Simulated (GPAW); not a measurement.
Computed results, one entry a study.

```
Core-hole calculation of the B K edge in B on a As site (antisite) in BAs
1.0
     0.00000    4.77700    4.77700
     4.77700    0.00000    4.77700
     4.77700    4.77700    0.00000
B As
9 7
Direct
  0.37500 0.37500 0.37500
  0.00054 0.00054 0.00054
  0.00054 0.00054 0.49837
  0.00054 0.49837 0.00054
  0.49837 0.00054 0.00054
  0.03705 0.48765 0.48765
  0.48765 0.03705 0.48765
  0.48765 0.48765 0.03705
  0.48765 0.48765 0.48765
  0.37585 0.37585 0.87415
  0.37585 0.87415 0.37585
  0.87415 0.37585 0.37585
  0.37585 0.87415 0.87415
  0.87415 0.37585 0.87415
  0.87415 0.87415 0.37585
  0.87500 0.87500 0.87500
# method: X-ray absorption from dipole matrix elements to empty bands, plane-wave PAW PBE (and 2 further levels or steps)
# program: GPAW 26.7.0
# settings of one run: absorber element B, edge K, core hole XCH, cutoff 400 eV, 4×4×4 k-mesh, smearing width 0.1 eV, charge keyword -1 e, hole distance 6.756 Å, k mesh spectrum 5×5×5, empty bands 104, core width tabulated 0.0647 eV
# cost: 6 runs, 7.4 min in all on 4 MPI ranks of Arm Neoverse V1, shared host (the runs of this entry)
# notes: The first peak sits at the Fermi energy, where the partly filled level is cut, so its height is uncertain. The mesh is coarse (0.23 Å⁻¹ between points), so small maxima may be mesh ripples.
# absorber and edge: B K, atom 1 of the ground-state input (counted from 1)
# surroundings: 4 B at 1.86 Å (tetrahedral; the defect atom itself)
# highest intensity below 16 eV: 9.5 eV above the zero, height 2.53
# photon energy of the zero, with the added terms: 186.2 eV (raw 191.8 eV; uncertain by a few eV)
```

[Logs are printed without paths, hosts, clocks, repeated set-up lines and the standing remarks that a program may print on its own settings, such as how far it seeks lower states.]

[Hosts, paths, dates, database ids (printed as entryN), source tags and the programs' standing remarks are cut or masked in the printed files.]

[Lists of maxima count a maximum above −3 eV only where it reaches 4 % of the highest in the window and stands out from its surroundings by 2 % of it (1.5 % where it reaches 55 %); shoulders and weaker maxima are passed over, and of the rest the first, up to two pre-edge ones and the few strongest are named.]
